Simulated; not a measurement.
**Ta2O5 (Pmmn): G0W0 under other settings**

A base run on Ta2O5 (Pmmn), then changed inputs.

Main program and level: unnamed code; G0W0 on LDA, plane waves, PAW; PAW set soft_1.

Most raw output is cut from this account.

## 1. The starting structure

It takes space group Pmmn (No. 59, orthorhombic). Conventional cell: a = 3.841 Å, b = 13.037 Å, c = 3.874 Å, α = 90.00°, β = 90.00°, γ = 90.00°. Ta has 6 O at 1.88 to 2.21 Å nearest. O has 3 Ta at 1.99 to 2.21 Å nearest. Nearest to O lie 2 Ta at 1.88 to 2.00 Å. Nearest to O lie 2 Ta at 1.90 Å. Farther neighbours and most contacts between anions are not listed.

Coordinates:

```cif
data_structure
_symmetry_space_group_name_H-M 'Pmmn:1'
_symmetry_Int_Tables_number 59
_cell_length_a 3.8409
_cell_length_b 13.0373
_cell_length_c 3.8742
_cell_angle_alpha 90.000
_cell_angle_beta 90.000
_cell_angle_gamma 90.000
_cell_volume 194.00
loop_
_atom_site_label
_atom_site_type_symbol
_atom_site_symmetry_multiplicity
_atom_site_Wyckoff_symbol
_atom_site_fract_x
_atom_site_fract_y
_atom_site_fract_z
_atom_site_occupancy
Ta1 Ta 4 e 0.00000 0.14580 0.02271 1
O1 O 4 e 0.50000 0.18523 0.00206 1
O2 O 4 e 0.00000 0.85107 0.50765 1
O3 O 2 a 0.50000 0.50000 0.99500 1
```

The cell and positions are those that the Materials Project relaxed with its own functionals (PBE, PBE+U or r2SCAN), kept fixed. Spin-orbit coupling is left out unless a step names it.

## 2. The base run: 4×2×4 mesh, 440 empty bands, screening to 100 eV, PAW set soft_1 files

G0W0 replaces the xc potential by the self-energy, built once from these orbitals. Only a window of levels is corrected, while the sums run over the empty bands that the input names. This step takes PAW set soft_1 files.

input.yaml

```yaml
crystal:
  lattice:
    - [3.84085413, 0.0, 0.0]
    - [0.0, 13.0373230544, 0.0]
    - [0.0, 0.0, 3.8741645114]
  atoms:
    - { symbol: Ta, position: [0.0, 0.14579693, 0.02271197] }
    - { symbol: Ta, position: [0.5, 0.35420307, 0.97728803] }
    - { symbol: Ta, position: [0.5, 0.64579693, 0.97728803] }
    - { symbol: Ta, position: [0.0, 0.85420307, 0.02271197] }
    - { symbol: O, position: [0.5, 0.18522554, 0.00205837] }
    - { symbol: O, position: [0.0, 0.31477446, 0.99794163] }
    - { symbol: O, position: [0.0, 0.68522554, 0.99794163] }
    - { symbol: O, position: [0.5, 0.81477446, 0.00205837] }
    - { symbol: O, position: [0.0, 0.85107074, 0.50764741] }
    - { symbol: O, position: [0.5, 0.64892926, 0.49235259] }
    - { symbol: O, position: [0.5, 0.35107074, 0.49235259] }
    - { symbol: O, position: [0.5, 0.5, 0.99500122] }
    - { symbol: O, position: [0.0, 0.0, 0.00499878] }
    - { symbol: O, position: [0.0, 0.14892926, 0.50764741] }
kpoints:
  mp_grid: { grid: [4, 2, 4] }
hamiltonian:
  xc: lda
  pseudopotentials: { kind: paw, paw: { folder: soft_1 }, xc_functional: pbe }
scf:
  occupations: { method: fixed }
gw:
  n_empty_bands: 440
  ecut_chi: 100
  qp_bands: [v4, c4]
  qp_kpoints: band_edges
  screening: { model: contour_deformation }
```

On the command line:

```sh
dft run input.yaml --threads 2 --pin off --max-ram 92160MiB --backend cuda --events-out ev --progress --plain --runs-dir out --devices 1 --max-vram 13GiB
```

The job ended after 42 s (1 × NVIDIA H100 80GB HBM3 (shared by 6 runs) with 2 threads of AMD EPYC 7R13 (Zen 3), shared host; peak memory 2.3 GiB).

Numbers from this step:

```
bands summed                                 : 496
RPA ε∞ on this mesh (eigenvalues)            : 4.636, 4.876, 7.069
plane waves in the screening matrix          : 433
q-points in the mesh                         : 32
G0W0 gap on the mesh                         : 3.643 eV
k of the valence top                         : -0.5, -0.5, -0.5
k of the conduction bottom                   : 0, 0, 0
starting gap on the mesh                     : 2.214 eV
Z at the valence top                         : 0.7317
Z at the conduction bottom                   : 0.7959
least direct G0W0 gap on the computed points : 4.316 eV
```

The gap on the mesh goes from 2.21 eV to 3.64 eV, a correction of +1.43 eV. Between the two edge states, bare exchange in place of the xc potential would open the gap by 10.71 eV, and correlation takes back 9.28 eV.

## 3. Variant: potentials

Other atomic data (norm-conserving) test the pseudisation: the cutoff goes from 420 to 1142.88 eV, with the same valence electrons.

This step: G0W0 on LDA, plane waves, norm-conserving pseudopotentials.

input.yaml: that of step 2 with these lines changed.

```diff
@@ -24,3 +24,3 @@
   xc: lda
-  pseudopotentials: { kind: paw, paw: { folder: soft_1 }, xc_functional: pbe }
+  pseudopotentials: { kind: nc }
 scf:
```

It took 73 s on 1 × NVIDIA H100 80GB HBM3 (shared by 6 runs) with 2 threads; peak memory 4.3 GiB.

The G0W0 gap on the mesh is 3.645 eV.

Against the base:

| setting | base | variant |
| --- | --- | --- |
| files | PAW set soft_1 | norm-conserving |

```
                                    quantity  variant   base
                    starting gap on the mesh    2.221  2.214
                        G0W0 gap on the mesh    3.645  3.643
least direct G0W0 gap on the computed points    4.332  4.316
                        Z at the valence top    0.731  0.732
                  Z at the conduction bottom    0.795  0.796
```

## 4. Variant: potentials

This step: G0W0 on LDA, plane waves, PAW.

input.yaml: that of step 3 with these lines changed.

```diff
@@ -24,3 +24,3 @@
   xc: lda
-  pseudopotentials: { kind: nc }
+  pseudopotentials: { kind: paw, source: dft }
 scf:
```

It took 1.9 min on 1 × NVIDIA H100 80GB HBM3 (shared by 6 runs) with 2 threads; peak memory 3.9 GiB; 2.7 min of CPU time.

The G0W0 gap on the mesh is 3.614 eV.

Against the base:

| setting | base | variant |
| --- | --- | --- |
| files | PAW set soft_1 | hard PAW |

```csv
quantity,variant,base
starting gap on the mesh,2.213,2.214
G0W0 gap on the mesh,3.614,3.643
least direct G0W0 gap on the computed points,4.259,4.316
Z at the valence top,0.732,0.732
Z at the conduction bottom,0.795,0.796
```

## 5. Variant: frequency model

A plasmon pole stands in for the full frequency dependence of the screening; this run shows what that costs in accuracy.

This step: G0W0 on LDA, plane waves, PAW; PAW set soft_1.

input.yaml: that of step 4 with these lines changed.

```diff
@@ -24,3 +24,3 @@
   xc: lda
-  pseudopotentials: { kind: paw, source: dft }
+  pseudopotentials: { kind: paw, paw: { folder: soft_1 }, xc_functional: pbe }
 scf:
@@ -32,2 +32,2 @@
   qp_kpoints: band_edges
-  screening: { model: contour_deformation }
+  screening: { model: godby_needs }
```

Run time: 73 s. Hardware: 1 × NVIDIA H100 80GB HBM3 (shared by 6 runs) with 2 threads; peak memory 2.6 GiB; 2 min of CPU time.

The G0W0 gap on the mesh is 3.635 eV.

Against the base:

```csv
setting,base,variant
frequency model,contour deformation,plasmon pole
```

```csv
quantity,variant,base
starting gap on the mesh,2.214,2.214
G0W0 gap on the mesh,3.635,3.643
least direct G0W0 gap on the computed points,4.304,4.316
Z at the valence top,0.770,0.732
Z at the conduction bottom,0.827,0.796
```

## 6. Outcome

```yaml
base: 3.64 eV, 42 s
potentials: 3.64 eV, 73 s
potentials: 3.61 eV, 1.9 min
frequency_model: 3.64 eV, 73 s
```

Potentials: the gap moves by +0.002 eV (the plane-wave cutoff goes from 420 to 1142.88 eV). Potentials: the gap moves by −0.03 eV and the time by a factor of 2.7 (the plane-wave cutoff goes from 420 to 930 eV). Frequency model: the gap moves by −0.01 eV. All runs here use a coarse mesh and modest cutoffs; they test settings and are not final values. The 4×2×4 mesh is coarse for this cell (its supercell is 15 Å along the shortest edge). The RPA ε∞ on it, from the LDA start, is 4.64, 4.88 and 7.07; such meshes misread the long-range screening, most where the gap is narrow. The many-body steps are scalar-relativistic: spin-orbit coupling is not in them.

[Paths, hosts, dates, memory and timing lines, banners, echoed tables and standing remarks are left out of the program output.]

[Logs are printed without paths, hosts, clocks, repeated set-up lines and the standing remarks that a program may print on its own settings, such as how far it seeks lower states.]

[Runs of the session that timed out or met a known fault of the program may be left out.]

[Cells called generated may have been cut or substituted from an entry of the Crystallography Open Database or the Materials Project.]

[Hosts, paths, dates, database ids (printed as entryN), source tags and the programs' standing remarks are cut or masked in the printed files.]
